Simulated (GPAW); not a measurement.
# K2S (Cmcm): the S K absorption edge, part 2 of 2

Aim: the near-edge shape at the S K edge of K2S (Cmcm), and what the core hole does to it.

GPAW 26.7.0; X-ray absorption from dipole matrix elements to empty bands, plane-wave PAW RPBE.

So far. Step 5 (Spectrum with FCH, S atom 5): The hole costs E(hole) − E(ground) = 2476.75 eV, and the lowest empty level of the hole cell on the spectrum's mesh lies at 7.26 eV, which puts the zero at 2484.01 eV. One term is added: -16.94 eV, since the hole is spin-paired here and a spin-polarised one costs that much less in the free atom (computed apart). The photon energy is then 2467.07 eV. The functional and the charged cell's background leave an error of a few eV in such absolute values.

### 7. Spectrum with HCH, S atom 5

The holes are 8.3 Å apart. The data set carries half a charge, which charge=0 leaves uncompensated but for the background. Half a hole is Slater's transition state, a compromise that weakens the attraction. After the field has converged, empty bands are computed with the density fixed and the dipole matrix elements are summed.

Changed against the first core-hole run: core hole from full to half.

xas.py reads:

```python
import numpy as np
from ase import Atoms
from ase.parallel import parprint, paropen
from gpaw import GPAW, PW, FermiDirac, Mixer, MixerDif, setup_paths
from gpaw.test import gen
setup_paths.insert(0, '.')
gen('S', name='hch1s', xcname='RPBE', corehole=(1, 0, 0.5), write_xml=True)
from gpaw.mpi import world
world.barrier()

atoms = Atoms('K12S6',
    cell=[[2.54698, 4.3858, -6.5294],
     [2.54698, -4.3858, -6.5294],
     [-5.09396, 0, -6.5294]],
    scaled_positions=[[0.83333333, 0.83333333, 0.83333333],
     [0.16666667, 0.16666667, 0.16666667],
     [0.5, 0.5, 0.5],
     [0, 0, 0],
     [0.33333333, 0.33333333, 0.33333333],
     [0.66666667, 0.66666667, 0.66666667],
     [0.75966667, 0.07366667, 0.41666667],
     [0.093, 0.407, 0.75],
     [0.42633333, 0.74033333, 0.08333333],
     [0.24033333, 0.92633333, 0.58333333],
     [0.57366667, 0.25966667, 0.91666667],
     [0.907, 0.593, 0.25],
     [0.07566667, 0.75766667, 0.41666667],
     [0.409, 0.091, 0.75],
     [0.74233333, 0.42433333, 0.08333333],
     [0.92433333, 0.24233333, 0.58333333],
     [0.25766667, 0.57566667, 0.91666667],
     [0.591, 0.909, 0.25]],
    pbc=True)
atoms.calc = calc = GPAW(legacy_gpaw=True, mode=PW(430), xc='RPBE', setups={12: 'hch1s'},
    kpts={'size': (3, 3, 3), 'gamma': True}, occupations=FermiDirac(0.02),
    charge=0, mixer=Mixer(0.1, 5, 50), maxiter=150,
    convergence={'density': 0.0001}, txt='scf.txt')
energy = atoms.get_potential_energy() + calc.get_reference_energy()
ef = calc.get_fermi_level()
out = dict(energy=energy, fermi=ef, forces=atoms.get_forces().tolist())
parprint(f'all-electron energy {energy:.4f} eV, Fermi level {ef:.4f} eV')
ev = np.array([[calc.get_eigenvalues(k, s) for k in range(len(calc.get_ibz_k_points()))] for s in range(calc.get_number_of_spins())])
out['homo'], out['lumo'], out['counts'] = ev[ev < ef].max(), ev[ev > ef].min(), sorted(set((ev < ef).sum((0, 2)).tolist()))
out['filled'] = (ev[:, 0] < ef).sum(1).tolist()

from ase.units import Ha
from gpaw.xas import dipole_matrix_elements
nb = int(calc.get_number_of_electrons() / 2) + 262
top, nb = nb, nb + 8 + nb // 12
nscf = calc.fixed_density(kpts={'size': (3, 3, 3), 'gamma': True}, nbands=nb,
    convergence={'bands': top, 'eigenstates': 1e-5}, maxiter=60, txt='nscf.txt')
cell = atoms.cell.array
ops = [cell.T @ U.T @ np.linalg.inv(cell.T) for U in nscf.wfs.kd.symmetry.op_scc]
filled = [72]  # bands filled in the ground state, by spin
E = np.arange(-6, 34, 0.1)
fwhm = np.interp(E, [4, 25], [0.9, 3.5])
Y, X, zero, highest = 0, 0, 1e9, 1e9
for spin in range(nscf.get_number_of_spins()):
    wfs = nscf.wfs
    A = dipole_matrix_elements(wfs.setups[12])
    eps = np.zeros((wfs.kd.nibzkpts, nb))
    d = np.zeros((3, A.shape[1], wfs.kd.nibzkpts, nb), complex)
    for kpt in wfs.kpt_u:
        if kpt.s == spin and 12 in kpt.P_ani:
            eps[kpt.k] = kpt.eps_n * Ha
            d[:, :, kpt.k] = (kpt.weight * wfs.nspins / 2) ** 0.5 * np.inner(A, kpt.P_ani[12])
    world.sum(eps)
    world.sum(d)
    T = np.einsum('amkn,bmkn->abkn', d, d.conj()).real
    T = sum(np.einsum('ai,ijkn,bj->abkn', R, T, R) for R in ops) / len(ops)
    empty = np.ones_like(eps, bool) & (np.arange(nb) >= filled[spin])
    zero, highest = min(zero, eps[empty].min()), min(highest, eps[:, top - 1].min())
    lines = [(eps, T, empty)] if spin == 0 else lines + [(eps, T, empty)]
for eps, T, empty in lines:
    f = np.einsum('aakn->akn', T).reshape(3, -1)
    x = eps.ravel() - zero
    w = np.interp(x, E, fwhm) / 2.35482
    g = np.exp(-0.5 * ((E[:, None] - x) / w) ** 2) / (w * (2 * np.pi) ** 0.5)
    Y = Y + (f * empty.ravel()) @ g.T
    X = X + (f * ~empty.ravel()) @ g.T
out.update(E=E.round(2).tolist(), xas=Y.tolist(), xes=X.tolist(), zero=zero, valid=highest - zero, nk=len(eps), nb=nb)
for i in range(0, len(E), 10):
    parprint(f'{E[i]:7.2f}', *(f'{v:10.3e}' for v in Y[:, i]))
import json
with paropen('out.json', 'w') as f:
    json.dump(out, f)
```

The run is started by

```bash
$ OMP_NUM_THREADS=1 mpirun -n 4 gpaw python xas.py
```

The job ended after 10 min (4 MPI ranks of Arm Neoverse V2, shared host; peak memory 0.8 GiB; 40 min of CPU time).

```
E (eV)  first run  this run
  -2.0       0.00      0.00
  -1.0       0.00      0.00
   0.0       0.02      0.02
   1.0       0.44      0.37
   2.0       1.21      0.94
   3.0       1.70      1.33
   4.0       1.85      1.94
   5.0       1.34      1.71
   6.0       1.37      1.41
   7.0       1.09      1.41
   8.0       0.61      0.90
   9.0       0.49      0.58
  10.0       0.48      0.49
  11.0       0.56      0.56
  12.0       0.75      0.70
  13.0       0.87      0.81
  14.0       0.95      0.88
  15.0       1.04      0.98
  16.0       1.08      1.03
  17.0       1.09      1.02
  18.0       1.17      1.07
  19.0       1.25      1.19
  20.0       1.20      1.23
  21.0       1.05      1.12
  22.0       0.94      0.99
  23.0       0.88      0.92
  24.0       0.85      0.86
  25.0       0.83      0.83
  26.0       0.84      0.84
  27.0       0.86      0.86
  28.0       0.87      0.87
```

The scaled spectrum changes by 14 % r.m.s. A shift of +0.4 eV leaves 8 %. The highest intensity below 16 eV goes from 3.6 eV (1.98) to 4.4 eV (1.94).

### 8. Reference energy of the cell

The cell and mesh change for the next run, so it gets a reference energy of its own.

scf.py reads:

```python
import numpy as np
from ase import Atoms
from ase.parallel import parprint, paropen
from gpaw import GPAW, PW, FermiDirac, Mixer, MixerDif, setup_paths
from gpaw.test import gen
setup_paths.insert(0, '.')
gen('S', name='nch1s', xcname='RPBE', corehole=(1, 0, 0), write_xml=True)
from gpaw.mpi import world
world.barrier()

atoms = Atoms('K4S2',
    cell=[[2.54698, -4.3858, 0],
     [2.54698, 4.3858, 0],
     [0, 0, 6.5294]],
    scaled_positions=[[0, 0, 0.5],
     [0, 0, 0],
     [0.657, 0.343, 0.75],
     [0.343, 0.657, 0.25],
     [0.341, 0.659, 0.75],
     [0.659, 0.341, 0.25]],
    pbc=True)
atoms.calc = calc = GPAW(legacy_gpaw=True, mode=PW(430), xc='RPBE', setups={4: 'nch1s'},
    kpts={'size': (4, 4, 3), 'gamma': True}, occupations=FermiDirac(0.02),
    charge=0, mixer=Mixer(0.1, 5, 50), maxiter=150,
    convergence={'density': 0.0001}, txt='scf.txt')
energy = atoms.get_potential_energy() + calc.get_reference_energy()
ef = calc.get_fermi_level()
out = dict(energy=energy, fermi=ef, forces=atoms.get_forces().tolist())
parprint(f'all-electron energy {energy:.4f} eV, Fermi level {ef:.4f} eV')
ev = np.array([[calc.get_eigenvalues(k, s) for k in range(len(calc.get_ibz_k_points()))] for s in range(calc.get_number_of_spins())])
out['homo'], out['lumo'], out['counts'] = ev[ev < ef].max(), ev[ev > ef].min(), sorted(set((ev < ef).sum((0, 2)).tolist()))
out['filled'] = (ev[:, 0] < ef).sum(1).tolist()
import json
with paropen('out.json', 'w') as f:
    json.dump(out, f)
```

The run is started by

```bash
$ OMP_NUM_THREADS=1 mpirun -n 4 gpaw python scf.py
```

Run time: 9.8 s. Hardware: 4 MPI ranks; peak memory 0.2 GiB; 39 s of CPU time.

Reference energy: -87286.162 eV with the cores included.

### 9. Spectrum with FCH, S atom 5

A smaller cell brings the holes closer; here they are 5.1 Å apart.

Changed against the first core-hole run: supercell atoms from 18 to 6; the field's mesh follows (3×3×3 to 4×4×3).

xas.py reads:

```python
import numpy as np
from ase import Atoms
from ase.parallel import parprint, paropen
from gpaw import GPAW, PW, FermiDirac, Mixer, MixerDif, setup_paths
from gpaw.test import gen
setup_paths.insert(0, '.')
gen('S', name='fch1s', xcname='RPBE', corehole=(1, 0, 1), write_xml=True)
from gpaw.mpi import world
world.barrier()

atoms = Atoms('K4S2',
    cell=[[2.54698, -4.3858, 0],
     [2.54698, 4.3858, 0],
     [0, 0, 6.5294]],
    scaled_positions=[[0, 0, 0.5],
     [0, 0, 0],
     [0.657, 0.343, 0.75],
     [0.343, 0.657, 0.25],
     [0.341, 0.659, 0.75],
     [0.659, 0.341, 0.25]],
    pbc=True)
atoms.calc = calc = GPAW(legacy_gpaw=True, mode=PW(430), xc='RPBE', setups={4: 'fch1s'},
    kpts={'size': (4, 4, 3), 'gamma': True}, occupations=FermiDirac(0.02),
    charge=0, mixer=Mixer(0.1, 5, 50), maxiter=150,
    convergence={'density': 0.0001}, txt='scf.txt')
energy = atoms.get_potential_energy() + calc.get_reference_energy()
ef = calc.get_fermi_level()
out = dict(energy=energy, fermi=ef, forces=atoms.get_forces().tolist())
parprint(f'all-electron energy {energy:.4f} eV, Fermi level {ef:.4f} eV')
ev = np.array([[calc.get_eigenvalues(k, s) for k in range(len(calc.get_ibz_k_points()))] for s in range(calc.get_number_of_spins())])
out['homo'], out['lumo'], out['counts'] = ev[ev < ef].max(), ev[ev > ef].min(), sorted(set((ev < ef).sum((0, 2)).tolist()))
out['filled'] = (ev[:, 0] < ef).sum(1).tolist()

from ase.units import Ha
from gpaw.xas import dipole_matrix_elements
nb = int(calc.get_number_of_electrons() / 2) + 90
top, nb = nb, nb + 8 + nb // 12
nscf = calc.fixed_density(kpts={'size': (5, 5, 4), 'gamma': True}, nbands=nb,
    convergence={'bands': top, 'eigenstates': 1e-5}, maxiter=60, txt='nscf.txt')
cell = atoms.cell.array
ops = [cell.T @ U.T @ np.linalg.inv(cell.T) for U in nscf.wfs.kd.symmetry.op_scc]
filled = [24]  # bands filled in the ground state, by spin
E = np.arange(-6, 34, 0.1)
fwhm = np.interp(E, [4, 25], [0.9, 3.5])
Y, X, zero, highest = 0, 0, 1e9, 1e9
for spin in range(nscf.get_number_of_spins()):
    wfs = nscf.wfs
    A = dipole_matrix_elements(wfs.setups[4])
    eps = np.zeros((wfs.kd.nibzkpts, nb))
    d = np.zeros((3, A.shape[1], wfs.kd.nibzkpts, nb), complex)
    for kpt in wfs.kpt_u:
        if kpt.s == spin and 4 in kpt.P_ani:
            eps[kpt.k] = kpt.eps_n * Ha
            d[:, :, kpt.k] = (kpt.weight * wfs.nspins / 2) ** 0.5 * np.inner(A, kpt.P_ani[4])
    world.sum(eps)
    world.sum(d)
    T = np.einsum('amkn,bmkn->abkn', d, d.conj()).real
    T = sum(np.einsum('ai,ijkn,bj->abkn', R, T, R) for R in ops) / len(ops)
    empty = np.ones_like(eps, bool) & (np.arange(nb) >= filled[spin])
    zero, highest = min(zero, eps[empty].min()), min(highest, eps[:, top - 1].min())
    lines = [(eps, T, empty)] if spin == 0 else lines + [(eps, T, empty)]
for eps, T, empty in lines:
    f = np.einsum('aakn->akn', T).reshape(3, -1)
    x = eps.ravel() - zero
    w = np.interp(x, E, fwhm) / 2.35482
    g = np.exp(-0.5 * ((E[:, None] - x) / w) ** 2) / (w * (2 * np.pi) ** 0.5)
    Y = Y + (f * empty.ravel()) @ g.T
    X = X + (f * ~empty.ravel()) @ g.T
out.update(E=E.round(2).tolist(), xas=Y.tolist(), xes=X.tolist(), zero=zero, valid=highest - zero, nk=len(eps), nb=nb)
for i in range(0, len(E), 10):
    parprint(f'{E[i]:7.2f}', *(f'{v:10.3e}' for v in Y[:, i]))
import json
with paropen('out.json', 'w') as f:
    json.dump(out, f)
```

The run is started by

```bash
$ OMP_NUM_THREADS=1 mpirun -n 4 gpaw python xas.py
```

Run time: 59 s. Hardware: 4 MPI ranks; peak memory 0.31 GiB.

```
E (eV)  first run  this run
  -2.0       0.00      0.00
  -1.0       0.00      0.00
   0.0       0.02      0.02
   1.0       0.44      0.41
   2.0       1.21      0.87
   3.0       1.70      1.33
   4.0       1.85      1.85
   5.0       1.34      1.56
   6.0       1.37      1.57
   7.0       1.09      1.29
   8.0       0.61      0.65
   9.0       0.49      0.53
  10.0       0.48      0.51
  11.0       0.56      0.54
  12.0       0.75      0.68
  13.0       0.87      0.83
  14.0       0.95      0.90
  15.0       1.04      1.00
  16.0       1.08      1.11
  17.0       1.09      1.17
  18.0       1.17      1.21
  19.0       1.25      1.24
  20.0       1.20      1.21
  21.0       1.05      1.10
  22.0       0.94      1.00
  23.0       0.88      0.96
  24.0       0.85      0.93
  25.0       0.83      0.90
  26.0       0.84      0.88
  27.0       0.86      0.88
  28.0       0.87      0.87
```

Against the first run the r.m.s. difference is 13 %. The highest intensity below 16 eV goes from 3.6 eV (1.98) to 4.4 eV (1.94).

The photon energy of the zero moves by -0.25 eV.

### 10. With and without the hole

Both curves are counted from their own zero, so only the shift of weight within the empty states shows.

```
E (eV)  no hole   FCH
  -2.0     0.00  0.00
  -1.0     0.00  0.00
   0.0     0.02  0.02
   1.0     0.35  0.44
   2.0     0.75  1.21
   3.0     1.01  1.70
   4.0     1.72  1.85
   5.0     1.95  1.34
   6.0     1.53  1.37
   7.0     1.59  1.09
   8.0     1.26  0.61
   9.0     0.78  0.49
  10.0     0.56  0.48
  11.0     0.57  0.56
  12.0     0.68  0.75
  13.0     0.78  0.87
  14.0     0.81  0.95
  15.0     0.92  1.04
  16.0     1.00  1.08
  17.0     0.98  1.09
  18.0     0.99  1.17
  19.0     1.11  1.25
  20.0     1.21  1.20
  21.0     1.17  1.05
  22.0     1.05  0.94
  23.0     0.96  0.88
  24.0     0.89  0.85
  25.0     0.85  0.83
  26.0     0.84  0.84
  27.0     0.85  0.86
  28.0     0.87  0.87
```

With each curve scaled to its own mean, the area from −2 to 6 eV with the hole is 7.2 against 6.6, and the centre of weight from −1 to 20 eV moves by +0.1 eV (first and strongest maxima below 20 eV: 4.8 eV (2.01) and 6.7 eV (1.63) without the hole, 3.6 eV (1.98), 6.3 eV (1.42) and 19.2 eV (1.25) with it); the shape changes all the same, by 26 % r.m.s.

### 11. What came out

| Property | Result |
| --- | --- |
| absorber and edge | S K, atom 5 of the ground-state input (counted from 1) |
| surroundings | 1 K at 2.77 Å, 2 K at 3.02 Å, 6 K at 3.26 to 3.33 Å and 2 K at 3.41 Å (11-fold, site symmetry m2m) |
| highest intensity below 16 eV | 3.6 eV above the zero, height 1.98 |
| photon energy of the zero, with the added terms | 2467.1 eV (raw 2484.0 eV; uncertain by a few eV) |

What this shows: The S K edge of atom 5, with 1 K at 2.77 Å, 2 K at 3.02 Å, 6 K at 3.26 to 3.33 Å and 2 K at 3.41 Å (11-fold, site symmetry m2m), has its highest intensity of the first 16 eV at 3.6 eV above the zero, near 2471 eV in photon energy (uncertain by a few eV), 2.0 times the mean level of the first 20 eV (Gaussian full width 0.9 eV up to 4 eV, rising linearly to 3.5 eV at 25 eV). With each curve scaled to its own mean, the area from −2 to 6 eV with the hole is 7.2 against 6.6, and the centre of weight from −1 to 20 eV moves by +0.1 eV (first and strongest maxima below 20 eV: 4.8 eV (2.01) and 6.7 eV (1.63) without the hole, 3.6 eV (1.98), 6.3 eV (1.42) and 19.2 eV (1.25) with it); the shape changes all the same, by 26 % r.m.s. Changing the core hole to XCH alters the shape by 2 % r.m.s., so the result is insensitive to this choice. Changing the core hole from full to half alters the shape by 14 % r.m.s., a modest effect on the whole. Changing the supercell atoms from 18 to 6 alters the shape by 13 % r.m.s., a modest effect on the whole. At the S K edge of atom 5 polarisation matters most near 6.9 eV, where the curves differ by 1.3 on this scale. The mesh is coarse (0.30 Å⁻¹ between points), so small maxima may be mesh ripples. Lifetime broadening is put in by hand, and intensities beyond about 20 eV depend on it and on the partial waves. The structure is a published determination, not relaxed.

[Logs are printed without paths, hosts, clocks, repeated set-up lines and the standing remarks that a program may print on its own settings, such as how far it seeks lower states.]

[Hosts, paths, dates, database ids (printed as entryN), source tags and the programs' standing remarks are cut or masked in the printed files.]

[Lists of maxima count a maximum above −3 eV only where it reaches 4 % of the highest in the window and stands out from its surroundings by 2 % of it (1.5 % where it reaches 55 %); shoulders and weaker maxima are passed over, and of the rest the first, up to two pre-edge ones and the few strongest are named.]
